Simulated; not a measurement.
## Ga_N in GaN (P6_3mc), charge −2

How does the lattice of GaN (P6_3mc) respond to Ga_N at charge −2, and which states lie at the filling edge? The model is a cell of 72 host atoms with 1 N taken out and 1 Ga put in.

Program: an electronic-structure code. Level of theory: plane-wave PAW DFT, r2SCAN; relaxation and single points of a defect supercell at fixed charge in a uniform background. Results are calculated unless marked as measured.

### 1. The structure

The cell holds 72 atoms: 37 Ga and 35 N. Cell: a = 9.550 Å, b = 9.550 Å, c = 10.368 Å, α = 90.0°, β = 90.0°, γ = 120.0°. It derives from GaN (space group P6_3mc). Nearest the centre at fractional (0.556, 0.444, 0.438): Ga35 at 0.00 Å, Ga26 at 1.95 Å, Ga58 at 1.95 Å, Ga34 at 1.95 Å, Ga33 at 1.95 Å, N28 at 3.18 Å, N32 at 3.18 Å, N60 at 3.18 Å. The cell carries charge −2.

As a file:

```xyz
72
Lattice="9.5498 0.0000 0.0000 -4.7749 8.2704 0.0000 0.0000 0.0000 10.3677" Properties=species:S:1:pos:R:3 pbc="T T T"
Ga    1.5916    0.9189    2.5873
Ga    0.0000    1.8379    5.1792
N     1.5916    0.9189    4.5405
N     0.0000    1.8379    1.9486
Ga    1.5916    0.9189    7.7711
Ga    0.0000    1.8379   10.3630
N     1.5916    0.9189    9.7243
N     0.0000    1.8379    7.1324
Ga    0.0000    3.6757    2.5873
Ga   -1.5916    4.5947    5.1792
N     0.0000    3.6757    4.5405
N    -1.5916    4.5947    1.9486
Ga    0.0000    3.6757    7.7711
Ga   -1.5916    4.5947   10.3630
N     0.0000    3.6757    9.7243
N    -1.5916    4.5947    7.1324
Ga   -1.5916    6.4325    2.5873
Ga   -3.1833    7.3515    5.1792
N    -1.5916    6.4325    4.5405
N    -3.1833    7.3515    1.9486
Ga   -1.5916    6.4325    7.7711
Ga   -3.1833    7.3515   10.3630
N    -1.5916    6.4325    9.7243
N    -3.1833    7.3515    7.1324
Ga    4.7749    0.9189    2.5873
Ga    3.1833    1.8379    5.1792
N     4.7749    0.9189    4.5405
N     3.1833    1.8379    1.9486
Ga    4.7749    0.9189    7.7711
Ga    3.1833    1.8379   10.3630
N     4.7749    0.9189    9.7243
N     3.1833    1.8379    7.1324
Ga    3.1833    3.6757    2.5873
Ga    1.5916    4.5947    5.1792
Ga    3.1833    3.6757    4.5405
N     1.5916    4.5947    1.9486
Ga    3.1833    3.6757    7.7711
Ga    1.5916    4.5947   10.3630
N     3.1833    3.6757    9.7243
N     1.5916    4.5947    7.1324
Ga    1.5916    6.4325    2.5873
Ga    0.0000    7.3515    5.1792
N     1.5916    6.4325    4.5405
N     0.0000    7.3515    1.9486
Ga    1.5916    6.4325    7.7711
Ga    0.0000    7.3515   10.3630
N     1.5916    6.4325    9.7243
N     0.0000    7.3515    7.1324
Ga    7.9582    0.9189    2.5873
Ga    6.3665    1.8379    5.1792
N     7.9582    0.9189    4.5405
N     6.3665    1.8379    1.9486
Ga    7.9582    0.9189    7.7711
Ga    6.3665    1.8379   10.3630
N     7.9582    0.9189    9.7243
N     6.3665    1.8379    7.1324
Ga    6.3665    3.6757    2.5873
Ga    4.7749    4.5947    5.1792
N     6.3665    3.6757    4.5405
N     4.7749    4.5947    1.9486
Ga    6.3665    3.6757    7.7711
Ga    4.7749    4.5947   10.3630
N     6.3665    3.6757    9.7243
N     4.7749    4.5947    7.1324
Ga    4.7749    6.4325    2.5873
Ga    3.1833    7.3515    5.1792
N     4.7749    6.4325    4.5405
N     3.1833    7.3515    1.9486
Ga    4.7749    6.4325    7.7711
Ga    3.1833    7.3515   10.3630
N     4.7749    6.4325    9.7243
N     3.1833    7.3515    7.1324
```

Known beforehand: the electronic dielectric constant, (5.83, 5.83, 6.02), and the static one, (10.10, 10.10, 11.19), computed on the host (DFPT, PBEsol, on the r2SCAN cell), and a cell off the functional's own equilibrium shifts the ionic part.

The cell's shortest repeat is 9.5 Å.

### 2. Relaxation, r2SCAN

Each atom starts 0.05 Å or so off its site in a random direction: a symmetric start keeps its symmetry, and would miss off-centre moves and Jahn–Teller distortions. Forces are taken at one point at (¼, ¼, ¼). The cell holds 2 electrons more than the neutral one, with a uniform background that keeps it neutral on the whole.

qm2.relax/input.yaml reads:

```yaml
crystal:
  lattice:
    - [3.18327254, 0.0, 0.0]
    - [-1.59163627, 2.75679489, 0.0]
    - [0.0, 0.0, 5.18383161]
  atoms:
    - { symbol: Ga, position: [0.66666667, 0.33333333, 0.49910624] }
    - { symbol: Ga, position: [0.33333333, 0.66666667, 0.99910624] }
    - { symbol: "N", position: [0.66666667, 0.33333333, 0.87589376] }
    - { symbol: "N", position: [0.33333333, 0.66666667, 0.37589376] }
  supercell: [3, 3, 2]
  defects: [{ substitution: { at: 34, symbol: Ga } }]
total_charge: -2
basis:
  ecutwfc: 500
  xc_grid: 2
hamiltonian:
  xc: r2scan
  pseudopotentials: { kind: paw, paw: { folder: soft_1 } }
kpoints:
  mp_grid: { grid: [1, 1, 1], shift: [0.25, 0.25, 0.25] }
scf:
  occupations: { method: fixed }
  max_iter: 80
output:
  forces: true
  charged_corrections: { epsilon: [5.83, 5.83, 6.02], static_epsilon: [10.1, 10.1, 11.19] }
relax:
  f_tol: 0.02
  max_steps: 80
  random_displacement: { amplitude: 0.05, seed: 7074 }
checkpoint:
  write: "../qm2.relax.run"
  compress: false
  write_wavefunctions: true
  write_every: 100000
```

The run is started by

```
dft run input.yaml --threads 4 --pin off --max-ram 15073MiB --backend cpu --events-out ev --progress --plain --runs-dir out
```

Numbers of over 12 decimals in the logs are rounded to 6 here.

The log of the run:

```text
[... repeated set-up lines and file paths are left out, and long positions are rounded to six places ...]
Engine: dft, aarch64-unknown-linux-gnu
Pseudopotentials: kind: paw
Pseudopotential: Ga, paw, valence charge 13, recommended cutoff 500 eV (meta_gga), soft_1/Ga.paw
Pseudopotential: N, paw, valence charge 5, recommended cutoff 500 eV (meta_gga), soft_1/N.paw
Functional definition: r2SCAN
  parameter k0 = 0.174
  parameter k1 = 0.065
  parameter a1 = 4.9479
  exchange = r2scan_x(k0 = k0, k1 = k1, a1 = a1)
  correlation = r2scan_c
Crystal: 72 atoms, lattice volume = 818.845 Å³
Basis set: ecut = 500 eV, 20899 PW (Γ), exchange–correlation on 144×144×160 points (8 copies of the dense FFT grid, shifted against one another)
Bands: 401, of which v1, the nominal top of the filled ones, is band 329 counted from 1 (328 counted from 0)
Symmetry: 1 space group operations
k-points: 1
Non-local potential: Ga, projectors of the file, l = 0: 2, l = 1: 2, l = 2: 3, l = 3: 1
Non-local potential: N, projectors of the file, l = 0: 2, l = 1: 2, l = 2: 1
PAW form: soft (Blöchl's): semilocal exchange-correlation on the pseudo side does not see the compensation charge
PAW frozen core: Ga, regenerated for the run's functional (the file was generated under x = pbe(κ = 0.804, μ = 0.219515), c = pbe(β = 0.066725))
PAW frozen core: N, regenerated for the run's functional (the file was generated under x = pbe(κ = 0.804, μ = 0.219515), c = pbe(β = 0.066725))
PAW one-centre angular grid: Ga, 590 points (default); XC on 160 Gauss nodes
PAW one-centre angular grid: N, 302 points (default); XC on 160 Gauss nodes
Initial density: superposition of atomic densities (chi_scale 0.1, normalization cell, long waves kept (reshape's long-wave potential 0.50 eV rms))
Initial wavefunctions: pseudopotential atomic-orbital guess
Functional: x = r2scan, c = r2scan; τ floored in thin density (d = 2e-4 eV/Å³)
SCF iter   1: F=—  HF=-153739.444905 eV  |F-HF|=—  |Δ(HF+E_count)|=         —  Δρ=1.04e-1  dr2=9.73e1  dr2_τ=9.68e0  ethr=3.10e-3  ⟨swp⟩=5.0  Hψ=1085  notcnv=0  defer=67
preconditioner: auto → Resta (q_TF=auto, 2.631 Å⁻¹)  ε∞=4.5  [insulator: Δε(μ)=4.357 eV  Ē_g=17.756 eV  n_scr=236 (ndim 8)  ℏωp=33.3 eV  f_vac=0.000  ε∞_Penn≈4.5]
SCF iter   2: F=—  HF=-153721.479349 eV  |F-HF|=—  |Δ(HF+E_count)|=    1.80e1  Δρ=4.93e-2  dr2=1.88e1  dr2_τ=1.11e0  ethr=3.10e-3  ⟨swp⟩=3.0  Hψ=777  notcnv=0  defer=69
SCF iter   3: F=—  HF=-153721.360629 eV  |F-HF|=—  |Δ(HF+E_count)|=   1.19e-1  Δρ=1.58e-2  dr2=2.29e0  dr2_τ=1.89e-1  ethr=2.86e-3  ⟨swp⟩=2.0  Hψ=740  notcnv=0  defer=66
SCF iter   4: F=—  HF=-153721.224042 eV  |F-HF|=—  |Δ(HF+E_count)|=   1.37e-1  Δρ=4.93e-3  dr2=1.84e-1  dr2_τ=4.24e-3  ethr=3.47e-4  ⟨swp⟩=2.0  Hψ=603  notcnv=0  defer=70
SCF iter   5: F=—  HF=-153721.211010 eV  |F-HF|=—  |Δ(HF+E_count)|=   1.30e-2  Δρ=2.58e-3  dr2=3.61e-2  dr2_τ=1.26e-3  ethr=2.79e-5  ⟨swp⟩=3.0  Hψ=651  notcnv=0  defer=70
SCF iter   6: F=—  HF=-153721.211676 eV  |F-HF|=—  |Δ(HF+E_count)|=   6.65e-4  Δρ=1.19e-3  dr2=9.38e-3  dr2_τ=1.99e-4  ethr=5.48e-6  ⟨swp⟩=2.0  Hψ=628  notcnv=0  defer=70
SCF iter   7: F=—  HF=-153721.212067 eV  |F-HF|=—  |Δ(HF+E_count)|=   3.91e-4  Δρ=3.89e-4  dr2=1.25e-3  dr2_τ=2.94e-5  ethr=1.43e-6  ⟨swp⟩=2.0  Hψ=726  notcnv=0  defer=70
SCF iter   8: F=—  HF=-153721.211936 eV  |F-HF|=—  |Δ(HF+E_count)|=   1.31e-4  Δρ=1.26e-4  dr2=9.28e-5  dr2_τ=1.72e-6  ethr=1.89e-7  ⟨swp⟩=2.0  Hψ=629  notcnv=0  defer=70
SCF iter   9: F=—  HF=-153721.211953 eV  |F-HF|=—  |Δ(HF+E_count)|=   1.73e-5  Δρ=4.22e-5  dr2=1.48e-5  dr2_τ=2.20e-6  ethr=1.41e-8  ⟨swp⟩=2.0  Hψ=664  notcnv=0  defer=70
SCF iter  10: F=-153721.211951 eV  HF=-153721.211951 eV  |F-HF|=2.19e-7  |Δ(HF+E_count)|=   2.49e-6  Δρ=1.25e-5  dr2=9.90e-7  dr2_τ=1.70e-7  ethr=1.52e-9  ⟨swp⟩=4.0  Hψ=1188  notcnv=0
SCF 1 converged in 10 iterations: F = -153721.211951 eV  dr2 = 9.90e-7
  greatest PAW one-centre occupation: 0.995 electrons in one spin orbital (limit 2), on the Ga atom at site 57 (counted from 0), in its partial waves of l = 2
relax step   1: F+E_penalty+E_count = -153721.21195055 eV  Δ(F+E_penalty+E_count) = +0.000e0 eV  max|allowed force component| = 7.409e0 eV/Å  Δτ_max = 0.0000 Å  (10 SCF iters, dr2 threshold 1.00e-5 eV, accepted)
[... the SCF cycles and remarks between the steps are left out from here to the last step ...]
relax step   2: F+E_penalty+E_count = -153725.59835910 eV  Δ(F+E_penalty+E_count) = -4.386e0 eV  max|allowed force component| = 1.002e0 eV/Å  Δτ_max = 0.1916 Å  (7 SCF iters, dr2 threshold 1.00e-4 eV, accepted)
relax step   3: F+E_penalty+E_count = -153726.25927310 eV  Δ(F+E_penalty+E_count) = -6.609e-1 eV  max|allowed force component| = 4.698e-1 eV/Å  Δτ_max = 0.1083 Å  (6 SCF iters, dr2 threshold 6.28e-5 eV, accepted)
relax step   4: F+E_penalty+E_count = -153726.31841080 eV  Δ(F+E_penalty+E_count) = -5.914e-2 eV  max|allowed force component| = 2.344e-1 eV/Å  Δτ_max = 0.0445 Å  (6 SCF iters, dr2 threshold 1.38e-5 eV, accepted)
relax step   5: F+E_penalty+E_count = -153726.32460015 eV  Δ(F+E_penalty+E_count) = -6.189e-3 eV  max|allowed force component| = 3.739e-2 eV/Å  Δτ_max = 0.0300 Å  (5 SCF iters, dr2 threshold 1.21e-5 eV, accepted)
relax step   6: F+E_penalty+E_count = -153726.30053607 eV  Δ(F+E_penalty+E_count) = +2.406e-2 eV  max|allowed force component| = 1.204e-1 eV/Å  Δτ_max = 0.0400 Å  (8 SCF iters, rejected (line search))
relax step   7: F+E_penalty+E_count = -153726.32535359 eV  Δ(F+E_penalty+E_count) = -7.534e-4 eV  max|allowed force component| = 2.290e-2 eV/Å  Δτ_max = 0.0134 Å  (8 SCF iters, accepted)
SCF iter   1: F=—  HF=-153726.324666 eV  |F-HF|=—  |Δ(HF+E_count)|=         —  Δρ=3.06e-4  dr2=2.96e-4  dr2_τ=8.70e-4  ethr=4.58e-7  ⟨swp⟩=5.0  Hψ=913  notcnv=0  defer=70
SCF iter   2: F=—  HF=-153726.325146 eV  |F-HF|=—  |Δ(HF+E_count)|=   4.80e-4  Δρ=1.67e-4  dr2=8.80e-5  dr2_τ=1.19e-6  ethr=4.50e-8  ⟨swp⟩=2.0  Hψ=768  notcnv=0  defer=66
SCF iter   3: F=—  HF=-153726.325659 eV  |F-HF|=—  |Δ(HF+E_count)|=   5.13e-4  Δρ=2.83e-5  dr2=6.62e-6  dr2_τ=8.64e-7  ethr=1.34e-8  ⟨swp⟩=2.0  Hψ=640  notcnv=0  defer=66
SCF iter   4: F=—  HF=-153726.325660 eV  |F-HF|=—  |Δ(HF+E_count)|=   7.33e-7  Δρ=1.41e-5  dr2=1.38e-6  dr2_τ=2.72e-7  ethr=1.01e-9  ⟨swp⟩=2.0  Hψ=664  notcnv=0  defer=66
SCF iter   5: F=—  HF=-153726.325660 eV  |F-HF|=—  |Δ(HF+E_count)|=   1.11e-7  Δρ=4.15e-6  dr2=1.29e-7  dr2_τ=4.03e-9  ethr=2.10e-10  ⟨swp⟩=2.0  Hψ=662  notcnv=0  defer=66
SCF iter   6: F=-153726.325660 eV  HF=-153726.325660 eV  |F-HF|=3.69e-8  |Δ(HF+E_count)|=   5.26e-8  Δρ=1.82e-6  dr2=1.96e-8  dr2_τ=1.09e-9  ethr=1.52e-11  ⟨swp⟩=4.0  Hψ=1224  notcnv=0
SCF 8 converged in 6 iterations: F = -153726.325660 eV  dr2 = 1.96e-8
relax step   8: F+E_penalty+E_count = -153726.32565963 eV  Δ(F+E_penalty+E_count) = -3.060e-4 eV  max|allowed force component| = 2.585e-3 eV/Å  Δτ_max = 0.0045 Å  (6 SCF iters, accepted)
NSCF: frozen V_eff on 1 k-points
the band table was solved once a step of the walk had ended and its energy, with any forces and stress, was formed, with the checks that follow a solve (1533 applications of the Hamiltonian). They found nothing against the state; [...]
iter 1 solved again at ethr=3.00e-12 eV; its pass at ethr=3.10e-3 eV (dr2=1.97e-8 eV) is discarded
SCF iter   1: F=—  HF=-153726.325660 eV  |F-HF|=—  |Δ(HF+E_count)|=         —  Δρ=1.82e-6  dr2=1.96e-8  dr2_τ=1.09e-9  ethr=3.00e-12  ⟨swp⟩=2.0  Hψ=1428  notcnv=0
SCF iter   2: F=-153726.325660 eV  HF=-153726.325660 eV  |F-HF|=5.82e-11  |Δ(HF+E_count)|=   1.13e-8  Δρ=6.31e-7  dr2=2.85e-9  dr2_τ=1.90e-10  ethr=2.98e-12  ⟨swp⟩=4.0  Hψ=1113  notcnv=0
SCF 9 converged in 2 iterations: F = -153726.325660 eV  dr2 = 2.85e-9
NSCF: frozen V_eff on 1 k-points
the band table was solved once a step of the walk had ended and its energy, with any forces and stress, was formed, with the checks that follow a solve (1127 applications of the Hamiltonian). They found nothing against the state; [...]
SCF converged after 2 iterations
Free energy (F): -153726.325660 eV
Harris-Foulkes:  -153726.325660 eV  (|F-HF|=5.82e-11)
Internal energy: -153726.325660 eV  (E = F + TS)
E sigma→0 (E₀):  -153726.325660 eV
Fermi energy:    11.708900 eV
--- Per-component energies (eV) ---
  E_band       = -451.033065
  E_kinetic    = 8698.727272
  E_local      = -51859.719544  (includes V_loc(G=0)·N_el)
  E_nonlocal   = -2041.895851
  E_hartree    = 33092.672171
  E_xc         = -4205.903940
  E_vxc        = -5067.306065  (∫ρ·V_xc dr)
  E_paw        = -78949.430224  (= ΣΔE_a)
  E_vpaw       = -16642.410082  (= ΣTr[D̂ρ^β])
  E_aug_tail   = 0.000980  (compensation charges beyond the density's cutoff)
  E_vtau       = 276.224677  (kinetic-family band-sum trace: ∫τ·v_τ [+ j·A + Jᵃ·Aᵃ] dr)
  E_ewald      = -58435.578338
  E_core_change = -25.198186  (= ΣΔE_core)
  E_smearing   = -0.000000  (= −TS)
  E_closure    = 0.000000  (closes the sum)
  E_deformation_potential = -36.656593  (in the stress; not in F)
  Σ components = -153726.325660   (vs F -153726.325660, Δ=0.00e0)
--- Forces (eV/Å), atoms counted from 1 ---
  atom   1  Ga     0.00073410     0.00017833     0.00044897
  atom   2  Ga     0.00103023     0.00067815    -0.00009356
  [... 23 atoms left out ...]
  atom  26  Ga    -0.00058584     0.00177013    -0.00019721
  [... 1 atom left out ...]
  atom  28  N      0.00014668    -0.00024751    -0.00089992
  [... 3 atoms left out ...]
  atom  32  N     -0.00003907    -0.00032671    -0.00036372
  atom  33  Ga    -0.00026139    -0.00051111     0.00089700
  atom  34  Ga     0.00081488    -0.00172839    -0.00067132
  atom  35  Ga    -0.00145655     0.00113660    -0.00038357
  atom  36  N      0.00028431    -0.00019863    -0.00010062
  [... 21 atoms left out ...]
  atom  58  Ga    -0.00257467    -0.00071399    -0.00050801
  [... 1 atom left out ...]
  atom  60  N     -0.00020521     0.00008772    -0.00063516
  [... 3 atoms left out ...]
  atom  64  N      0.00079269    -0.00006749     0.00046505
  [... 8 atoms left out ...]
  max |Σ_I F_I| component: 4.38e-3 eV/Å
--- Charged-cell corrections in eV (Makov–Payne, q = -2.000 e, ε = [10.100, 10.100, 11.190]) ---
  F (periodic)     = -153726.325660  (uncorrected; the corrections below are reported, never added to it)
  E_corr1          = +0.839508  (monopole, q²α_M/2ε̄L, of the cell on which ε is isotropic)
  F Makov-Payne    = -153725.486152  (F + E_corr1; no measured alignment; for a localised charge, not one spread in a band: unchecked)
  no potential alignment in this run, which stands beside a crystal: run the host's input off dft write-host-input, and read the two finished runs by dft place-levels (neither reads a slab, a wire or a sheet, whose cell leaves a vacuum)
--- Band table (eV) ---
  k-point 0: bands = ["-7.1159", "-6.9286", "-6.8538", "-6.7842", [... 393 left out ...] "18.9774", "19.0490", "19.1730", "19.2509"]
--- Relaxed structure (8 steps of the walk, 7 accepted, 0 SCFs on fresh bases) ---
  F+E_penalty+E_count = -153726.32565963 eV   max|allowed force component| = 2.585e-3 eV/Å
  atoms:
    - { symbol: Ga, position: [0.226298, 0.112604, 0.251080] }
    - { symbol: Ga, position: [0.114063, 0.223604, 0.498096] }
    [... 23 atoms left out ...]
    - { symbol: Ga, position: [0.434479, 0.201942, 0.509026] }
    [... 1 atom left out ...]
    - { symbol: N, position: [0.439628, 0.212039, 0.173343] }
    [... 3 atoms left out ...]
    - { symbol: N, position: [0.439048, 0.211166, 0.699874] }
    - { symbol: Ga, position: [0.555916, 0.443608, 0.223655] }
    - { symbol: Ga, position: [0.432975, 0.566101, 0.508780] }
    - { symbol: Ga, position: [0.553944, 0.444610, 0.432993] }
    - { symbol: N, position: [0.439810, 0.559413, 0.173527] }
    [... 21 atoms left out ...]
    - { symbol: Ga, position: [0.796931, 0.564405, 0.508643] }
    [... 1 atom left out ...]
    - { symbol: N, position: [0.787256, 0.559578, 0.173176] }
    [... 3 atoms left out ...]
    - { symbol: N, position: [0.787617, 0.559873, 0.699574] }
    [... 8 atoms left out ...]
```

Wall time 3.6 min (4 threads of Arm Neoverse V2, shared host); peak memory 2.8 GiB.

Relaxation path:

```tsv
step	energy less that of the first step (eV)	largest force component (eV/Å)
1	0.0000	7.4086
2	-4.3864	1.0023
3	-5.0473	0.4698
4	-5.1065	0.2344
5	-5.1126	0.0374
6	-5.0886	0.1204
7	-5.1134	0.0229
8	-5.1137	0.0026
```

Relaxation step 6 was tried and not accepted.

The atoms that moved most (Å, from the sites as typed, ahead of the random displacement, the mean shift of all atoms taken out):

```tsv
atom	dx	dy	dz	length
Ga33	0.010	-0.003	-0.270	0.270
Ga34	-0.158	0.091	0.094	0.205
Ga26	0.004	-0.164	0.097	0.190
Ga58	0.143	0.077	0.093	0.187
N60	0.073	0.037	-0.155	0.175
N28	0.005	-0.080	-0.153	0.173
N36	-0.060	0.036	-0.151	0.167
N32	0.003	-0.087	0.122	0.150
```

The largest force component ends at 0.0026 eV/Å, within the tolerance of 0.02 eV/Å. The energy fell by 5.11 eV, counted from the randomly displaced start.

Neighbours of Ga35 at the end:

```tsv
atom	distance (Å)
Ga34	2.154
Ga26	2.156
Ga58	2.157
Ga33	2.170
Ga37	3.150
N3	3.257
N11	3.261
N67	3.261
N43	3.262
N27	3.275
N59	3.277
N36	3.290
N28	3.309
N60	3.314
```

[end of part 1 of 2]

[Logs are printed without paths, hosts, clocks, repeated set-up lines and the standing remarks that a program may print on its own settings, such as how far it seeks lower states.]

[Hosts, paths, dates, database ids (printed as entryN), source tags and the programs' standing remarks are cut or masked in the printed files.]

[A defect's name tells the site on which it was built; relaxed atoms can leave that site.]

[For some hosts the program warned that the k-mesh of the response run may be too coarse for force constants and the static dielectric constant; such warnings are not shown here.]
